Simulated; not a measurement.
# SnPHO3 (Cc): G0W0 under other settings

Aim: change settings of a G0W0 run on SnPHO3 (Cc) and see what moves.

Method: G0W0 on PBE, plane waves, PAW; PAW set soft_1.

**1. Set-up**

It takes space group Cc (No. 9, monoclinic). Conventional cell: a = 7.076 Å, b = 12.347 Å, c = 4.682 Å, α = 90.00°, β = 120.93°, γ = 90.00°. Nearest to Sn lie 3 O at 2.17 to 2.24 Å. Nearest to H lie 1 P at 1.41 Å. Nearest to P lie 1 H at 1.41 Å and 3 O at 1.54 to 1.55 Å. O has 1 P at 1.54 Å and 1 Sn at 2.24 Å nearest. Nearest to O lie 1 P at 1.54 Å and 1 Sn at 2.17 Å. Nearest to O lie 1 P at 1.55 Å and 1 Sn at 2.19 Å. Farther neighbours and most contacts between anions are not listed.

Geometry: measured cell, ions relaxed with PBE. The runs that relaxed it are not among those shown.

**2. The base run: 2×2×4 mesh, 374 empty bands, screening to 96 eV, PAW set soft_1 files**

G0W0 replaces the xc potential by the self-energy, built once from these orbitals. Only a window of levels is corrected, while the sums run over the empty bands that the input names. This step takes PAW set soft_1 files.

File input.yaml:

```yaml
crystal:
  lattice:
    - [3.53785, -6.1734, 0.0]
    - [3.53785, 6.1734, 0.0]
    - [-2.4064519505, 0.0, 4.0161146174]
  atoms:
    - { symbol: Sn, position: [0.0346348397, 0.7576168482, 0.9413116492] }
    - { symbol: Sn, position: [0.7576168482, 0.0346348397, 0.4413116492] }
    - { symbol: H, position: [0.4125363365, 0.3019608886, 0.896928282] }
    - { symbol: H, position: [0.3019608886, 0.4125363365, 0.396928282] }
    - { symbol: P, position: [0.6386177545, 0.3656956079, 0.108934328] }
    - { symbol: P, position: [0.3656956079, 0.6386177545, 0.608934328] }
    - { symbol: O, position: [0.762687513, 0.6070401173, 0.4190579079] }
    - { symbol: O, position: [0.6070401173, 0.762687513, 0.9190579079] }
    - { symbol: O, position: [0.5656347291, 0.1431609431, 0.173991049] }
    - { symbol: O, position: [0.1431609431, 0.5656347291, 0.673991049] }
    - { symbol: O, position: [0.7922713772, 0.3988630448, 0.916646784] }
    - { symbol: O, position: [0.3988630448, 0.7922713772, 0.416646784] }
kpoints:
  mp_grid: { grid: [2, 2, 4] }
hamiltonian:
  xc: pbe
  pseudopotentials: { kind: paw, paw: { folder: soft_1 } }
scf:
  occupations: { method: fixed }
gw:
  n_empty_bands: 374
  ecut_chi: 96
  qp_bands: [v4, c4]
  qp_kpoints: band_edges
  screening: { model: contour_deformation }
```

Started as:

```sh
> dft run input.yaml --threads 2 --pin off --max-ram 92160MiB --backend cuda --events-out ev --progress --plain --runs-dir out --devices 1 --max-vram 13GiB
```

Numbers of over 12 decimals in the logs are rounded to 6 here.

What it wrote:

```text
GPUs: using 1 of 1 available (devices: 1).
Engine: dft, x86_64-unknown-linux-gnu
Pseudopotentials: kind: paw
Pseudopotential: Sn, paw, valence charge 14, recommended cutoff 420 eV (normal), soft_1/Sn.paw
Pseudopotential: H, paw, valence charge 1, recommended cutoff 420 eV (normal), soft_1/H.paw
Pseudopotential: P, paw, valence charge 5, recommended cutoff 420 eV (normal), soft_1/P.paw
Pseudopotential: O, paw, valence charge 6, recommended cutoff 420 eV (normal), soft_1/O.paw
Functional definition: PBE
  parameter kappa = 0.804
  parameter beta = 0.066725
  exchange = pbe_x(kappa = kappa, mu = beta*pi^2/3)
  correlation = pbe_c(beta = beta)
device memory: the entry about to start is reckoned to put 2.1 GiB on a device that reports 48.0 GiB free (of which the cap on the GPU budget leaves the run 13.0 GiB)
GPU FFT provider: cuFFT
GPU libraries: cuBLAS 13.8.2, cuFFT 12.4.0, cuSOLVER 12.3.4
Crystal: 12 atoms, lattice volume = 175.428 Å³
Basis set: ecut = 420 eV, 3423 PW (Γ)
Bands: 50, of which v1, the nominal top of the filled ones, is band 38 counted from 1 (37 counted from 0)
Symmetry: 2 space group operations
Space group: Cc (ITA 9), of the structure as read, at distance tolerance 5.6e-5 Å
k-points: 9 of 16 (time reversal used)
Non-local potential: Sn, projectors of the file, l = 0: 2, l = 1: 2, l = 2: 2, l = 3: 1
Non-local potential: H, projectors of the file, l = 0: 2, l = 1: 1
Non-local potential: P, projectors of the file, l = 0: 2, l = 1: 2, l = 2: 1
Non-local potential: O, projectors of the file, l = 0: 2, l = 1: 2, l = 2: 1
PAW form: soft (Blöchl's): semilocal exchange-correlation on the pseudo side does not see the compensation charge
PAW one-centre angular grid: Sn, 590 points (default); XC on 64 Gauss nodes
PAW one-centre angular grid: H, 110 points (default); XC on 64 Gauss nodes
PAW one-centre angular grid: P, 110 points (default); XC on 64 Gauss nodes
PAW one-centre angular grid: O, 110 points (default); XC on 64 Gauss nodes
Initial density: superposition of atomic densities (chi_scale 0.1, normalization cell, long waves kept (reshape's long-wave potential 0.29 eV rms))
Initial wavefunctions: pseudopotential atomic-orbital guess
GPU buffer pool allocated for 73728 grid points (all kernels)
GPU transforms: local potential and band sums: pruned to the plane-wave sphere, on 48×48×32
Functional: x = pbe(κ = 0.804, μ = 0.219515), c = pbe(β = 0.066725)
SCF iter   1: F=—  HF=-17002.346185 eV  |F-HF|=—  |Δ(HF+E_count)|=         —  Δρ=7.79e-2  dr2=9.51e0  ethr=3.10e-3  ⟨swp⟩=5.0  Hψ=1792  notcnv=0  defer=78
preconditioner: auto → Resta (q_TF=auto, 2.373 Å⁻¹)  ε∞=2.9  [insulator: Δε(μ)=3.884 eV  Ē_g=17.947 eV  n_scr=42 (ndim 8)  ℏωp=24.4 eV  f_vac=0.044  ε∞_Penn≈2.9]
[...]
NSCF: frozen V_eff on 1 k-points
device memory: the entry about to start is reckoned to put 0.8 GiB on a device that reports 55.2 GiB free (of which the cap on the GPU budget leaves the run 13.0 GiB)
NSCF: frozen V_eff on 1 k-points
SCF converged after 11 iterations
Free energy (F): -16999.564067 eV
Harris-Foulkes:  -16999.564067 eV  (|F-HF|=4.89e-9)
Internal energy: -16999.564067 eV  (E = F + TS)
E sigma→0 (E₀):  -16999.564067 eV
Fermi energy:    4.551416 eV
--- Per-component energies (eV) ---
  E_band       = -466.078454
  E_kinetic    = 1532.912107
  E_local      = -6093.872515  (includes V_loc(G=0)·N_el)
  E_nonlocal   = 665.668801
  E_hartree    = 2604.420075
  E_xc         = -848.729457
  E_vxc        = -857.810431  (∫ρ·V_xc dr)
  E_paw        = -10831.572988  (= ΣΔE_a)
  E_vpaw       = -921.822138  (= ΣTr[D̂ρ^β])
  E_aug_tail   = 0.003085  (compensation charges beyond the density's cutoff)
  E_ewald      = -4028.393175
  E_smearing   = -0.000000  (= −TS)
  E_closure    = 0.000000  (closes the sum)
  Σ components = -16999.564067   (vs F -16999.564067, Δ=0.00e0)
--- Band table (eV; the first three rows and the last of 9) ---
  k-point 0: bands = [... 34 lower, 2.7989, 2.8935, 3.7145, 4.5514, 8.3251, 9.5656, 9.6377, 9.8452, ... 8 higher]
  k-point 1: bands = [... 34 lower, 2.7632, 3.1447, 3.5445, 4.2663, 8.3206, 8.9760, 9.6202, 10.2104, ... 8 higher]
  k-point 2: bands = [... 34 lower, 3.1615, 3.1615, 3.7258, 3.7258, 8.1476, 8.1476, 10.0584, 10.0584, ... 8 higher]
  k-point 8: bands = [... 34 lower, 3.1697, 3.1697, 3.7717, 3.7717, 8.2024, 8.2024, 9.5552, 9.5552, ... 8 higher]
--- G₀W₀: contour deformation, 6 samples at zero and on the imaginary axis and 1 off it, 16 q-points, 374 empty bands' worth ---
  eigenvalues of the whole cell's RPA ε∞ on this k-mesh (on a slab, of 1 + 4πα/V) = 3.2896, 3.4112, 3.4605; static W/v taken at q = 0 is 0.294514
  gw.qp_kpoints: band_edges: 9 of 9 stored k-points solved, in 1 pass; an edge of the gap read off the rows below is read off those points alone
    ik  band        ε_KS         Σx   Σc(E_QP)       V_xc       Z   E_QP_lin       E_QP  E_QP is
     0    35      2.7989   -24.4958     4.3079   -19.1733  0.7612     1.7676     1.7844  root
     0    36      2.8935   -25.5053     4.7531   -19.7891  0.7520     1.9144     1.9305  root
     0    37      3.7145   -21.8878     3.0232   -17.8594  0.7792     2.6955     2.7093  root
     0    38      4.5514   -20.5090     2.0592   -17.5610  0.7911     3.6540     3.6627  root
     0    39      8.3251    -7.6778    -3.5176   -11.9599  0.8214     9.0960     9.0896  root
     0    40      9.5656    -9.4009    -3.6168   -13.9841  0.8062    10.5439    10.5320  root
     0    41      9.6377    -7.0314    -3.8216   -11.6809  0.8143    10.4747    10.4656  root
     0    42      9.8452    -8.6485    -3.7339   -13.3347  0.8059    10.8099    10.7975  root
[...]
8    39      8.2024    -7.5587    -3.3096   -11.5546  0.8206     8.8937     8.8887  root
     8    40      8.2024    -7.5587    -3.3096   -11.5546  0.8206     8.8937     8.8887  root
     8    41      9.5552    -8.3409    -3.7098   -12.9724  0.8115    10.4878    10.4769  root
     8    42      9.5552    -8.3409    -3.7098   -12.9724  0.8115    10.4878    10.4769  root
```

Run time: 18 s. Hardware: 1 × NVIDIA H100 80GB HBM3 (shared by 6 runs) with 2 threads of AMD EPYC 7R13 (Zen 3), shared host; peak memory 1.5 GiB.

This step gave:

| Quantity | Value |
| --- | --- |
| bands summed | 412 |
| RPA ε∞ on this mesh (eigenvalues) | 3.290, 3.411, 3.461 |
| plane waves in the screening matrix | 371 |
| q-points in the mesh | 16 |
| G0W0 gap on the mesh | 5.179 eV |
| k of the valence top | 0, 0, 0 |
| k of the conduction bottom | 0, 0, -0.5 |
| starting gap on the mesh | 3.596 eV |
| Z at the valence top | 0.7911 |
| Z at the conduction bottom | 0.8194 |
| least direct G0W0 gap on the computed points | 5.427 eV |

The gap on the mesh goes from 3.60 eV to 5.18 eV, a correction of +1.58 eV. Between the two edge states, bare exchange in place of the xc potential would open the gap by 6.96 eV, and correlation takes back 5.38 eV.

**3. Variant: coarser q mesh**

input.yaml: that of step 2 with these lines changed.

```diff
@@ -26,4 +26,4 @@
 gw:
-  n_empty_bands: 374
-  ecut_chi: 96
+  n_empty_bands: 398
+  ecut_chi: 100
   qp_bands: [v4, c4]
@@ -31 +31,2 @@
   screening: { model: contour_deformation }
+  q_mesh: [1, 1, 2]
```

What it wrote:

```text
GPUs: using 1 of 1 available (devices: 1).
[...]
GPU FFT provider: cuFFT
GPU libraries: cuBLAS 13.8.2, cuFFT 12.4.0, cuSOLVER 12.3.4
Crystal: 12 atoms, lattice volume = 175.428 Å³
Basis set: ecut = 420 eV, 3423 PW (Γ)
Bands: 50, of which v1, the nominal top of the filled ones, is band 38 counted from 1 (37 counted from 0)
Symmetry: 2 space group operations
[...]
k-points: 9 of 16 (time reversal used)
[...]
GPU buffer pool allocated for 73728 grid points (all kernels)
[...]
SCF iter   1: F=—  HF=-17002.346185 eV  |F-HF|=—  |Δ(HF+E_count)|=         —  Δρ=7.79e-2  dr2=9.51e0  ethr=3.10e-3  ⟨swp⟩=5.0  Hψ=1792  notcnv=0  defer=78
[...]
SCF iter  11: F=-16999.564067 eV  HF=-16999.564067 eV  |F-HF|=4.89e-9  |Δ(HF+E_count)|=   1.71e-8  Δρ=1.84e-6  dr2=6.44e-9  ethr=1.32e-10  ⟨swp⟩=1.8  Hψ=1068  notcnv=0
SCF 1 converged in 11 iterations: F = -16999.564067 eV  dr2 = 6.44e-9
[...]
NSCF: frozen V_eff on 9 k-points
[...]
G₀W₀ screening: q 1/2
[... further progress lines ...]
[...]
SCF converged after 11 iterations
Free energy (F): -16999.564067 eV
[...]
Internal energy: -16999.564067 eV  (E = F + TS)
E sigma→0 (E₀):  -16999.564067 eV
Fermi energy:    4.551416 eV
[...]
--- Band table (eV; the first three rows and the last of 9) ---
  k-point 0: bands = [... 34 lower, 2.7989, 2.8935, 3.7145, 4.5514, 8.3251, 9.5656, 9.6377, 9.8452, ... 8 higher]
  k-point 1: bands = [... 34 lower, 2.7632, 3.1447, 3.5445, 4.2663, 8.3206, 8.9760, 9.6202, 10.2104, ... 8 higher]
  k-point 2: bands = [... 34 lower, 3.1615, 3.1615, 3.7258, 3.7258, 8.1476, 8.1476, 10.0584, 10.0584, ... 8 higher]
  k-point 8: bands = [... 34 lower, 3.1697, 3.1697, 3.7717, 3.7717, 8.2024, 8.2024, 9.5552, 9.5552, ... 8 higher]
[...]
0    35      2.7989   -24.6540     4.4322   -19.1733  0.7569     1.7316     1.7505  root
     0    36      2.8935   -25.6748     4.8869   -19.7891  0.7478     1.8765     1.8948  root
     0    37      3.7145   -22.2729     3.3352   -17.8594  0.7722     2.6184     2.6363  root
     0    38      4.5514   -21.0061     2.4663   -17.5610  0.7814     3.5597     3.5726  root
     0    39      8.3251    -7.2863    -3.9041   -11.9599  0.8090     9.1025     9.0945  root
     0    40      9.5656    -9.1619    -3.8729   -13.9841  0.7979    10.5279    10.5149  root
     0    41      9.6377    -6.8378    -4.0552   -11.6809  0.8054    10.4349    10.4257  root
     0    42      9.8452    -8.4151    -3.9876   -13.3347  0.7975    10.7904    10.7771  root
[...]
8    39      8.2024    -7.2643    -3.6208   -11.5546  0.8098     8.8775     8.8718  root
     8    40      8.2024    -7.2643    -3.6208   -11.5546  0.8098     8.8775     8.8718  root
     8    41      9.5552    -8.1013    -3.9745   -12.9724  0.8026    10.4632    10.4517  root
     8    42      9.5552    -8.1013    -3.9745   -12.9724  0.8026    10.4632    10.4517  root
```

Wall time 20 s (1 × NVIDIA H100 80GB HBM3 (shared by 6 runs) with 2 threads); peak memory 1.4 GiB.

Against the base:

| setting | base | variant |
| --- | --- | --- |
| empty bands | 374 | 398 |
| screening cutoff (eV) | 96 | 100 |
| q mesh | - | [1, 1, 2] |

```
                                    quantity  variant   base
                    starting gap on the mesh    3.596  3.596
                        G0W0 gap on the mesh    5.260  5.179
least direct G0W0 gap on the computed points    5.522  5.427
                        Z at the valence top    0.781  0.791
                  Z at the conduction bottom    0.808  0.819
```

[end of part 1 of 2]

[Paths, hosts, dates, memory and timing lines, banners, echoed tables and standing remarks are left out of the program output.]

[Logs are printed without paths, hosts, clocks, repeated set-up lines and the standing remarks that a program may print on its own settings, such as how far it seeks lower states.]

[Runs of the session that timed out or met a known fault of the program may be left out.]

[Cells called generated may have been cut or substituted from an entry of the Crystallography Open Database or the Materials Project.]

[Hosts, paths, dates, database ids (printed as entryN), source tags and the programs' standing remarks are cut or masked in the printed files.]
